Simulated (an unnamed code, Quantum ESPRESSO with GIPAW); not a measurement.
# Working through the 43Ca shielding tensor of LiCaAlF6 (Colquiriite)

A GIPAW calculation (PBEsol, plane-wave PAW, Quantum ESPRESSO with GIPAW in a patched development version; no macroscopic shape term) gives this shielding tensor, in ppm and Cartesian axes, for one Ca site of LiCaAlF6 (Colquiriite) (atom 1; CaF6; site symmetry -3):

```
   1122.96        2.65        0.00
     -2.65     1122.96        0.00
      0.00        0.00     1144.05
```

The cell is the P-31c form of a database entry, atoms relaxed, static and at 0 K.

Reference lines, from the same functional and files: 43Ca: δ = (1116 − σ) / 1.218, zero at aqueous Ca2+, fitted to 5 measured values, from CaCl2, CaCrO4, Ca(OH)2, CaSO4·2H2O and CaO, with a scatter of 6.0 ppm r.m.s., with σ taken with the shape term of a sphere (7.5 ppm here). Kinds of site that fitted badly were split off after the misses were seen, so the scatter is that of the points kept.

**Task.** Find the isotropic shielding, the principal values, span and skew, and the reduced anisotropy and asymmetry, and turn them into shifts.

1. The isotropic value is a third of the trace: (1122.96 + 1122.96 + 1144.05) / 3 = 1130.0 ppm.

2. Line positions depend to first order on the symmetric part alone, (σ + σᵀ)/2. The antisymmetric part, at most 2.6 ppm here, drops out. Less the isotropic value, the symmetric part is

```
     -7.03        0.00        0.00
      0.00       -7.03        0.00
      0.00        0.00       14.06
```

3. For this traceless matrix D, let p = tr(D²)/6 = 49.42 and q = det(D)/2 = 347.4. With φ = arccos(q / p^(3/2)) / 3 = 0.00°, the eigenvalues are 2√p cos(φ + 120°·m): 14.1, -7.0 and -7.0. So σ11 = 1123.0, σ22 = 1123.0 and σ33 = 1144.0 ppm.

4. Span Ω = σ33 − σ11 = 21.1 ppm. Skew κ = 3(σ_iso − σ22)/Ω = 1.00.

5. In the Haeberlen order, zz is the value farthest from σ_iso (1144.0), yy the nearest (1123.0). The reduced anisotropy is σ_zz − σ_iso = 14.1 ppm and η = (σ_yy − σ_xx)/(σ_zz − σ_iso) = 0.00. η = 0 and κ = ±1 follow from the axis through the site.

6. On the shift scale δ = (1116 − σ − 7.5) / 1.218: δ_iso = -17.6 ppm, δ11 = -11.8, δ22 = -11.8, δ33 = -29.2 ppm. From the shielding alone, a static powder pattern of a rigid site has its edges at δ11 and δ33 and its peak at δ22; the quadrupolar coupling of this nucleus reshapes it and can swamp it. The line's scatter, 6.0 ppm, is the least error to expect on δ_iso. The slope was fitted to isotropic values, so its use on principal values is an assumption. The sphere's term is a rough estimate taken as isotropic; its anisotropy can move the principal values by a few ppm, most in hexagonal and trigonal cells, where this build's susceptibility is unreliable.

Measured cost of this study's runs, whether or not they are used above (PBEsol, LiCaAlF6, 18 atoms, k-mesh 3×3×2, cutoff 55 Ry), all on 4 MPI ranks of Arm Neoverse V1, shared host:

| program | run | wall time |
| --- | --- | --- |
| Quantum ESPRESSO | SCF | 85 s |
| Quantum ESPRESSO's gipaw.x | NMR shieldings | 14 min |

Each time is that of one step. Some steps read the files of earlier runs, which need not all be listed here.

[Banner, clock, file and message-heading lines were taken out of the pw.x and gipaw.x logs.]

[Logs are printed without paths, hosts, clocks, repeated set-up lines and the standing remarks that a program may print on its own settings, such as how far it seeks lower states.]

[Hosts, paths, dates, database ids (printed as entryN), source tags and the programs' standing remarks are cut or masked in the printed files.]

[This study's Quantum ESPRESSO runs used a patched development version (8.0dev).]
